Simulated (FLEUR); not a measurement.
**Collinear magnetic orders of ErS with FLEUR**

Wanted: the moments of ErS and the energy of each order that was tried.

Method: PBEsol with U = 7.5 eV on Er f; all-electron FLAPW, Dirac cores, scalar-relativistic bands, in FLEUR MaX-R8.1.

### 1. The structure

The structure is cubic, space group Fm-3m (No. 225). The conventional cell has a = 5.442 Å, b = 5.442 Å, c = 5.442 Å, α = 90.00°, β = 90.00°, γ = 90.00°. Nearest to Er lie 6 S at 2.72 Å. S has 6 Er at 2.72 Å nearest. Farther neighbours and most contacts between anions are not listed.

Coordinates:

```cif
data_structure
_symmetry_space_group_name_H-M 'Fm-3m'
_symmetry_Int_Tables_number 225
_cell_length_a 5.4420
_cell_length_b 5.4420
_cell_length_c 5.4420
_cell_angle_alpha 90.000
_cell_angle_beta 90.000
_cell_angle_gamma 90.000
_cell_volume 161.17
loop_
_atom_site_label
_atom_site_type_symbol
_atom_site_symmetry_multiplicity
_atom_site_Wyckoff_symbol
_atom_site_fract_x
_atom_site_fract_y
_atom_site_fract_z
_atom_site_occupancy
Er1 Er 4 a 0.00000 0.00000 0.00000 1
S1 S 4 b 0.50000 0.00000 0.00000 1
```

### 2. Start 1: ferro +

The parallel start comes first: it shows whether parallel moments hold. A Hubbard U acts on the open shell, since semilocal functionals spread its electrons too much.

The file n_mmp_mat seeds the f occupations with whole cubic orbitals by Hund's first rule, so that the U acts from the first pass. inpgen writes inp.xml from crystal.txt; cutoffs, mixing, functional, smearing and local orbitals are then set in the file. The k list default-1 (kpts.xml, not shown) is a Γ-centred 8×8×8 mesh; where the ranks do not divide the number of points, some are split in two of half the weight.

Contents of inp.xml:

```
<?xml version="1.0" encoding="UTF-8" standalone="no"?>
<fleurInput fleurInputVersion="0.39">
   <comment>
      ErS
   </comment>
   <calculationSetup>
      <cutoffs Kmax="3.79" Gmax="11.4" GmaxXC="11.4" numbands="0"/>
      <scfLoop itmax="130" minDistance="0.0001" maxIterBroyd="15" imix="Anderson" alpha="0.05" precondParam="0.0" spinf="2.0" sdNocoIR="T"/>
      <coreElectrons ctail="T" frcor="F" kcrel="0" coretail_lmax="0"/>
      <xcFunctional name="PBEs" relativisticCorrections="F"/>
      <magnetism jspins="2"/>
      <soc l_soc="F" theta="0.0" phi="0.0" spav="F"/>
      <expertModes spex="0" secvar="F"/>
      <geometryOptimization l_f="F" forcealpha="1.0" forcemix="BFGS" epsdisp="0.00001" epsforce="0.00001"/>
      <ldaU l_linMix="F" mixParam="0.05" spinf="1.0"/>
   </calculationSetup>
   <cell>
      <bzIntegration valenceElectrons="28.0" mode="hist" fermiSmearingEnergy="0.00110248">
         <kPointListSelection listName="default-1"/>
         <xi:include xmlns:xi="http://www.w3.org/2001/XInclude" href="kpts.xml"> </xi:include>
      </bzIntegration>
      <xi:include xmlns:xi="http://www.w3.org/2001/XInclude" href="sym.xml"> </xi:include>
      <bulkLattice scale="1.0">
         <bravaisMatrix>
            <row-1>    0.0000000000000000     5.1419447850365998     5.1419447850365998</row-1>
            <row-2>    5.1419447850365998     0.0000000000000000     5.1419447850365998</row-2>
            <row-3>    5.1419447850365998     5.1419447850365998     0.0000000000000000</row-3>
         </bravaisMatrix>
      </bulkLattice>
   </cell>
   <atomSpecies>
      <species name="Erbium (Er3.000" element="Er" atomicNumber="68">
         <mtSphere radius="2.8" gridPoints="925" logIncrement="0.014"/>
         <atomicCutoffs lmax="10" lnonsphr="8"/>
         <electronConfig flipSpins="F">
            <coreConfig>(1s1/2) (2s1/2) (2p1/2) (2p3/2) (3s1/2) (3p1/2) (3p3/2) (4s1/2) (3d3/2) (3d5/2) (4p1/2) (4p3/2) (4d3/2) (4d5/2)</coreConfig>
            <valenceConfig>(5s1/2) (5p1/2) (5p3/2) (6s1/2) (4f5/2) (4f7/2)</valenceConfig>
            <stateOccupation state="(4f5/2)" spinUp="3.0" spinDown="2.1428571428571"/>
            <stateOccupation state="(4f7/2)" spinUp="4.0" spinDown="2.8571428571429"/>
         </electronConfig>
         <energyParameters s="6" p="6" d="5" f="4"/>
         <ldaU l="3" U="7.5" J="0.0" l_amf="F"/>
         <lo type="SCLO" l="0" n="5" eDeriv="0"/>
         <lo type="SCLO" l="1" n="5" eDeriv="0"/>
      </species>
      <species name="Sulfur (S)" element="S" atomicNumber="16">
         <mtSphere radius="1.98" gridPoints="655" logIncrement="0.018"/>
         <atomicCutoffs lmax="8" lnonsphr="6"/>
         <electronConfig flipSpins="F">
            <coreConfig>(1s1/2) (2s1/2) (2p1/2) (2p3/2)</coreConfig>
            <valenceConfig>(3s1/2) (3p1/2) (3p3/2)</valenceConfig>
            <stateOccupation state="(3p1/2)" spinUp="0.666667" spinDown="0.666667"/>
            <stateOccupation state="(3p3/2)" spinUp="1.333333" spinDown="1.333333"/>
         </electronConfig>
         <energyParameters s="3" p="3" d="3" f="4"/>
      </species>
   </atomSpecies>
   <atomGroups>
      <atomGroup species="Erbium (Er3.000">
         <relPos label="                   1">.0000000000 .0000000000 .0000000000</relPos>
         <force calculate="T" relaxXYZ="TTT"/>
      </atomGroup>
      <atomGroup species="Sulfur (S)">
         <relPos label="                   2">1.000/2.000 1.000/2.000 1.000/2.000</relPos>
         <force calculate="T" relaxXYZ="TTT"/>
      </atomGroup>
   </atomGroups>
   <output dos="F" band="F" slice="F">
      <bandDOS minEnergy="-.5*Htr" maxEnergy="0.5*Htr" sigma="0.015" storeEVData="T"/>
      <plotting iplot="0" polar="F">
         <plot TwoD="T" vec1="  1.0  0.0  0.0" vec2="  0.0  1.0  0.0" vec3="  0.0  0.0  1.0" zero="  0.0  0.0  0.0" file="plot"/>
      </plotting>
      <moessbauerParams electricFieldGradient="F" isomerShift="F" coreHyperfine="F" valenceHyperfine="F"/>
   </output>
</fleurInput>
```

Contents of crystal.txt:

```
ErS
&input film=F cartesian=F /
0.00000000000  2.72100000000  2.72100000000
2.72100000000  0.00000000000  2.72100000000
2.72100000000  2.72100000000  0.00000000000
1.8897261246
1.0 1.0 1.0

2
68 0.00000000000  0.00000000000  0.00000000000 : 3.000
16 0.50000000000  0.50000000000  0.50000000000

&kpt div1=8 div2=8 div3=8 gamma=T /
```

The run is started by

```bash
> OMP_NUM_THREADS=1 inpgen -f crystal.txt > inpgen.log  # inp.xml is then edited as shown
> OMP_NUM_THREADS=1 mpirun -n 4 fleur_MPI > fleur.log
```

The program printed:

```text
Welcome to FLEUR        (www.flapw.de)
      MaX-Release 8.1          (www.max-centre.eu)

 ========== k-point set info ==========
 Selected k-point list: default-1
 k-point list type: mesh
 0 x 0 x 0
 Number of k points: 32

 ------------Calculation Setup---------------------------
 Number of MPI-tasks      :            4
 Number of PE/node        :            4
 Number of OMP-threads    :            1
 k-points in parallel     :            4
 pe's per k-point         :            1
 No of k-point loops      :            8
 Eigenvalue solver        :       lapack
 Number of basis functions:          274
 Approximate size of matrices (H+S) per k-point:         0.001 GB
 --------------------------------------------------------
 Iteration:     1   Distance:      55.53270860 me/bohr^3
 Iteration:     2   Distance:      50.90124219 me/bohr^3
 Iteration:     3   Distance:      39.43967146 me/bohr^3
 Iteration:     4   Distance:      37.21864228 me/bohr^3
 Iteration:     5   Distance:      62.03980779 me/bohr^3
 Iteration:     6   Distance:      26.58716779 me/bohr^3
 Iteration:     7   Distance:      10.69051922 me/bohr^3
 Iteration:     8   Distance:       3.34100967 me/bohr^3
 Iteration:     9   Distance:       3.81779497 me/bohr^3
 Iteration:    10   Distance:       2.23506927 me/bohr^3
 Iteration:    11   Distance:       1.89661957 me/bohr^3
 Iteration:    12   Distance:       1.18747638 me/bohr^3
 Iteration:    13   Distance:       1.20768496 me/bohr^3
 Iteration:    14   Distance:       0.16378114 me/bohr^3
 Iteration:    15   Distance:       0.14279137 me/bohr^3
 Iteration:    16   Distance:       0.12846507 me/bohr^3
 Iteration:    17   Distance:       0.10462124 me/bohr^3
 Iteration:    18   Distance:       0.04857991 me/bohr^3
 Iteration:    19   Distance:       0.03556435 me/bohr^3
 Iteration:    20   Distance:       0.03127972 me/bohr^3
 Iteration:    21   Distance:       0.02301872 me/bohr^3
 Iteration:    22   Distance:       0.02349261 me/bohr^3
 Iteration:    23   Distance:       0.00281305 me/bohr^3
 Iteration:    24   Distance:       0.00116121 me/bohr^3
 Iteration:    25   Distance:       0.00111167 me/bohr^3
 Iteration:    26   Distance:       0.00007570 me/bohr^3

 ********************************************************************
 Run finished successfully
 Stop message:
   all done
 ********************************************************************

--- out.xml (last complete iteration) ---
<iteration numberForCurrentRun="   26" overallNumber="   26">
         [... left out ...]
         <bandgap value="0.0000000000" units="eV"/>
         <sumValenceSingleParticleEnergies value="-4.0943240778" units="Htr"/>
         <FermiEnergy value="0.3845610851" units="Htr"/>
         <valenceDensity>
            <mtCharges spin="1">
               <mtCharge atomType="1" total="11.6188006" s="1.0925731" p="3.0464884" d="0.4654385" f="7.0058254"/>
               <mtCharge atomType="2" total="1.9461376" s="0.6633641" p="1.2572288" d="0.0243370" f="0.0009976"/>
            </mtCharges>
            <mtCharges spin="2">
               <mtCharge atomType="1" total="8.7592780" s="1.0906754" p="3.0405400" d="0.4767146" f="4.1428929"/>
               <mtCharge atomType="2" total="1.9582829" s="0.6651346" p="1.2633525" d="0.0285685" f="0.0010408"/>
            </mtCharges>
            <spinDependentCharge spin="1" total="15.4007440" interstitial="1.8358058" mtSpheres="13.5649382"/>
            <spinDependentCharge spin="2" total="12.5992560" interstitial="1.8816951" mtSpheres="10.7175609"/>
            <totalCharge value="28.0000000000"/>
         </valenceDensity>
         [... left out ...]
         <allElectronCharges>
            <spinDependentCharge spin="1" total="43.4007440" interstitial="1.8359593" mtSpheres="41.5647847"/>
            <spinDependentCharge spin="2" total="40.5992560" interstitial="1.8818488" mtSpheres="38.7174073"/>
            <totalCharge value="83.9999999906"/>
         </allElectronCharges>
         <magneticMomentsInMTSpheres units="muBohr">
            <globalMagMoment atomType="1" vec="0.00000   0.00000   2.85952"/>
            <localMagMoment atomType="1" vec="0.00000   0.00000   2.85952"/>
            <globalMagMoment atomType="2" vec="0.00000   0.00000  -0.01215"/>
            <localMagMoment atomType="2" vec="0.00000   0.00000  -0.01215"/>
         </magneticMomentsInMTSpheres>
         <moessbauerParams unitsHFF="kG" unitsIS="e/bohr^3" unitsEFG="Htr/bohr^2">
         </moessbauerParams>
         <totalEnergy value="   -13494.2371413927" units="Htr">
            <sumOfEigenvalues value="    -8248.5548120076">
               <coreElectrons value="-8244.4604879298"/>
               <valenceElectrons value="-4.0943240778"/>
            </sumOfEigenvalues>
            <densityCoulombPotentialIntegral value="-22707.6118458954"/>
            <densityEffectivePotentialIntegral value="-23102.4811641596"/>
            <chargeDenXCDenIntegral value="-300.1281718862"/>
            <FockExchangeEnergyValence value="0.0000000000"/>
            <FockExchangeEnergyCore value="0.0000000000"/>
            <atomTypeDependentContributions atomType="1">
               <electronNucleiInteractionDifferentMTs value="16185.8752403841"/>
               <MadelungTerm value="-30.0368881004"/>
            </atomTypeDependentContributions>
            <atomTypeDependentContributions atomType="2">
               <electronNucleiInteractionDifferentMTs value="469.7387749414"/>
               <MadelungTerm value="-10.0938083694"/>
            </atomTypeDependentContributions>
            <dftUCorrection value="-1.5153130844"/>
            <tkbTimesEntropy value="0.0002037334"/>
            <freeEnergy value="-13494.2373451261"/>
            <extrapolationTo0K value="-13494.2372432594"/>
         </totalEnergy>
         <ldaUDensityMatrix>
            <densityMatrixFor spin="1" atomType="1" uIndex="1" l="3" U="7.50000000" J="0.00000000">
               (+1.00223,+0.00000) (+0.00000,+0.00000) (+0.00000,+0.00000) (+0.00000,+0.00000) (+0.00282,+0.00000) (+0.00000,+0.00000) (+0.00000,+0.00000)
               (+0.00000,+0.00000) (+0.99770,+0.00000) (+0.00000,+0.00000) (+0.00000,+0.00000) (+0.00000,+0.00000) (+0.00089,+0.00000) (+0.00000,+0.00000)
               (+0.00000,+0.00000) (+0.00000,+0.00000) (+1.00077,+0.00000) (+0.00000,+0.00000) (+0.00000,+0.00000) (+0.00000,+0.00000) (+0.00282,+0.00000)
               (+0.00000,+0.00000) (+0.00000,+0.00000) (+0.00000,+0.00000) (+1.00442,+0.00000) (+0.00000,+0.00000) (+0.00000,+0.00000) (+0.00000,+0.00000)
               (+0.00282,+0.00000) (+0.00000,+0.00000) (+0.00000,+0.00000) (+0.00000,+0.00000) (+1.00077,+0.00000) (+0.00000,+0.00000) (+0.00000,+0.00000)
               (+0.00000,+0.00000) (+0.00089,+0.00000) (+0.00000,+0.00000) (+0.00000,+0.00000) (+0.00000,+0.00000) (+0.99770,+0.00000) (+0.00000,+0.00000)
               (+0.00000,+0.00000) (+0.00000,+0.00000) (+0.00282,+0.00000) (+0.00000,+0.00000) (+0.00000,+0.00000) (+0.00000,+0.00000) (+1.00223,+0.00000)
            </densityMatrixFor>
            <densityMatrixFor spin="2" atomType="1" uIndex="1" l="3" U="7.50000000" J="0.00000000">
               (+0.40632,+0.00000) (+0.00000,+0.00000) (+0.00000,+0.00000) (+0.00000,+0.00000) (-0.45788,+0.00000) (+0.00000,+0.00000) (+0.00000,+0.00000)
               (+0.00000,+0.00000) (+0.99654,+0.00000) (+0.00000,+0.00000) (+0.00000,+0.00000) (+0.00000,+0.00000) (+0.00090,+0.00000) (+0.00000,+0.00000)
               (+0.00000,+0.00000) (+0.00000,+0.00000) (+0.64277,+0.00000) (+0.00000,+0.00000) (+0.00000,+0.00000) (+0.00000,+0.00000) (-0.45788,+0.00000)
               (+0.00000,+0.00000) (+0.00000,+0.00000) (+0.00000,+0.00000) (+0.05165,+0.00000) (+0.00000,+0.00000) (+0.00000,+0.00000) (+0.00000,+0.00000)
               (-0.45788,+0.00000) (+0.00000,+0.00000) (+0.00000,+0.00000) (+0.00000,+0.00000) (+0.64277,+0.00000) (+0.00000,+0.00000) (+0.00000,+0.00000)
               (+0.00000,+0.00000) (+0.00090,+0.00000) (+0.00000,+0.00000) (+0.00000,+0.00000) (+0.00000,+0.00000) (+0.99654,+0.00000) (+0.00000,+0.00000)
               (+0.00000,+0.00000) (+0.00000,+0.00000) (-0.45788,+0.00000) (+0.00000,+0.00000) (+0.00000,+0.00000) (+0.00000,+0.00000) (+0.40632,+0.00000)
            </densityMatrixFor>
         </ldaUDensityMatrix>
         <ldaUDensityMatrixConvergence>
            <distance spin="1" distance="0.000000"/>
            <distance spin="2" distance="0.000003"/>
         </ldaUDensityMatrixConvergence>
         <densityConvergence units="me/bohr^3">
            <chargeDensity spin="1" distance="0.0000414707"/>
            <chargeDensity spin="2" distance="0.0000582529"/>
            <overallChargeDensity distance="0.0000670535"/>
            <spinDensity distance="0.0000756985"/>
         </densityConvergence>
      </iteration>
```

Elapsed: 15 s, on 4 MPI ranks of Intel Xeon 6975P-C (Granite Rapids), shared host; peak memory 0.25 GiB; 58 s of CPU time.

Numbers from this step:

```
free energy                                                       : -367196.9045 eV
program's band gap on this mesh (in a metal only a level spacing) : 0 eV
magnetization                                                     : 2.801 μB
final state                                                       : ferromagnetic
largest moment                                                    : 2.860 μB
```

After 26 cycles the largest moment stands at 2.86 μB.

### 3. Run 2 (antiferro q=(0,0,1/2) +-)

An opposed order shows whether neighbours prefer unlike signs.

This order needs a doubled cell of 4 atoms. The mesh is halved along the doubled vector, so that both cells sample the same points. The k list default-1 (kpts.xml, not shown) is a Γ-centred 8×8×4 mesh.

inp.xml, as its differences from that of step 2:

```diff
@@ -17,3 +17,3 @@
    <cell>
-      <bzIntegration valenceElectrons="28.0" mode="hist" fermiSmearingEnergy="0.00110248">
+      <bzIntegration valenceElectrons="56.0" mode="hist" fermiSmearingEnergy="0.00110248">
          <kPointListSelection listName="default-1"/>
@@ -26,3 +26,3 @@
             <row-2>    5.1419447850365998     0.0000000000000000     5.1419447850365998</row-2>
-            <row-3>    5.1419447850365998     5.1419447850365998     0.0000000000000000</row-3>
+            <row-3>   10.2838895700731996    10.2838895700731996     0.0000000000000000</row-3>
          </bravaisMatrix>
@@ -39,2 +39,16 @@
             <stateOccupation state="(4f7/2)" spinUp="4.0" spinDown="2.8571428571429"/>
+         </electronConfig>
+         <energyParameters s="6" p="6" d="5" f="4"/>
+         <ldaU l="3" U="7.5" J="0.0" l_amf="F"/>
+         <lo type="SCLO" l="0" n="5" eDeriv="0"/>
+         <lo type="SCLO" l="1" n="5" eDeriv="0"/>
+      </species>
+      <species name="Erbium (Er-3.000" element="Er" atomicNumber="68">
+         <mtSphere radius="2.8" gridPoints="925" logIncrement="0.014"/>
+         <atomicCutoffs lmax="10" lnonsphr="8"/>
+         <electronConfig flipSpins="F">
+            <coreConfig>(1s1/2) (2s1/2) (2p1/2) (2p3/2) (3s1/2) (3p1/2) (3p3/2) (4s1/2) (3d3/2) (3d5/2) (4p1/2) (4p3/2) (4d3/2) (4d5/2)</coreConfig>
+            <valenceConfig>(5s1/2) (5p1/2) (5p3/2) (6s1/2) (4f5/2) (4f7/2)</valenceConfig>
+            <stateOccupation state="(4f5/2)" spinUp="2.1428571428571" spinDown="3.0"/>
+            <stateOccupation state="(4f7/2)" spinUp="2.8571428571429" spinDown="4.0"/>
          </electronConfig>
@@ -62,4 +76,9 @@
       </atomGroup>
+      <atomGroup species="Erbium (Er-3.000">
+         <relPos label="                   2">.0000000000 .0000000000 1.000/2.000</relPos>
+         <force calculate="T" relaxXYZ="TTT"/>
+      </atomGroup>
       <atomGroup species="Sulfur (S)">
-         <relPos label="                   2">1.000/2.000 1.000/2.000 1.000/2.000</relPos>
+         <relPos label="                   3">1.000/2.000 1.000/2.000 1.000/4.000</relPos>
+         <relPos label="                   4">1.000/2.000 1.000/2.000 -1.000/4.000</relPos>
          <force calculate="T" relaxXYZ="TTT"/>
```

Contents of crystal.txt:

```
ErS
&input film=F cartesian=F /
0.00000000000  2.72100000000  2.72100000000
2.72100000000  0.00000000000  2.72100000000
5.44200000000  5.44200000000  0.00000000000
1.8897261246
1.0 1.0 1.0

4
68 0.00000000000  0.00000000000  0.00000000000 : 3.000
68 0.00000000000  0.00000000000  0.50000000000 : -3.000
16 0.50000000000  0.50000000000  0.25000000000
16 0.50000000000  0.50000000000  0.75000000000

&kpt div1=8 div2=8 div3=4 gamma=T /
```

The program printed:

```text
[banner, memory and clock lines left out]
Welcome to FLEUR        (www.flapw.de)
      MaX-Release 8.1          (www.max-centre.eu)

 ========== k-point set info ==========
 Selected k-point list: default-1
 k-point list type: mesh
 0 x 0 x 0
 Number of k points: 80

 [... set-up left out ...]
 Iteration:     1   Distance:      55.53793986 me/bohr^3
 Iteration:     2   Distance:      50.89074547 me/bohr^3
 Iteration:     3   Distance:      39.51206204 me/bohr^3
 Iteration:     4   Distance:      37.83194164 me/bohr^3
 Iteration:     5   Distance:      63.19820257 me/bohr^3
 Iteration:     6   Distance:      28.29954242 me/bohr^3
 Iteration:     7   Distance:      29.41332499 me/bohr^3
 Iteration:     8   Distance:      14.43098560 me/bohr^3
[... lines left out ...]
[... 110 iterations left out ...]
[... lines left out ...]
 Iteration:   125   Distance:       0.22790309 me/bohr^3
 Iteration:   126   Distance:       0.22306209 me/bohr^3
 Iteration:   127   Distance:       0.22639240 me/bohr^3
 Iteration:   128   Distance:       0.20679045 me/bohr^3
 Iteration:   129   Distance:       0.16941771 me/bohr^3
 Iteration:   130   Distance:       0.17768615 me/bohr^3

 ********************************************************************
 Run finished successfully
 Stop message:
   all done
 ********************************************************************

--- out.xml (last complete iteration) ---
<iteration numberForCurrentRun="  130" overallNumber="  130">
         [... left out ...]
         <bandgap value="0.0111386616" units="eV"/>
         <sumValenceSingleParticleEnergies value="-8.2602049355" units="Htr"/>
         <FermiEnergy value="0.3842669078" units="Htr"/>
         [... left out ...]
         <magneticMomentsInMTSpheres units="muBohr">
            <globalMagMoment atomType="1" vec="0.00000   0.00000   2.94462"/>
            <globalMagMoment atomType="2" vec="0.00000   0.00000  -2.94419"/>
            <globalMagMoment atomType="3" vec="0.00000   0.00000   0.00000"/>
         </magneticMomentsInMTSpheres>
         [... left out ...]
         <totalEnergy value="   -26988.4745940583" units="Htr">
            <sumOfEigenvalues value="   -16497.4056290198">
               <coreElectrons value="-16489.1454240843"/>
               <valenceElectrons value="-8.2602049355"/>
            </sumOfEigenvalues>
         [... left out ...]
            <freeEnergy value="-26988.4749252191"/>
            <extrapolationTo0K value="-26988.4747596387"/>
         </totalEnergy>
         [... left out ...]
         <ldaUDensityMatrixConvergence>
            <distance spin="1" distance="0.020844"/>
            <distance spin="2" distance="0.020017"/>
         </ldaUDensityMatrixConvergence>
         <densityConvergence units="me/bohr^3">
            <chargeDensity spin="1" distance="0.1236970683"/>
            <chargeDensity spin="2" distance="0.1197309424"/>
            <overallChargeDensity distance="0.1664348496"/>
            <spinDensity distance="0.1776861485"/>
         </densityConvergence>
      </iteration>
```

Elapsed: 7.6 min, on 4 MPI ranks; peak memory 0.5 GiB.

The run stopped without converging, so none of its numbers is a property of the system.

After 130 cycles the density distance stands at 0.18 me/bohr³, above the threshold of 0.0001.

(Part 1 of 3 ends here.)

[Logs and program files are shortened in this print: banners, set-up blocks, solver, clock and traceback lines can be left out without a mark of their own.]

[Logs are printed without paths, hosts, clocks, repeated set-up lines and the standing remarks that a program may print on its own settings, such as how far it seeks lower states.]

[Hosts, paths, dates, database ids (printed as entryN), source tags and the programs' standing remarks are cut or masked in the printed files.]

[Where a cell is said to come from a database of computed structures, the database is the Materials Project.]
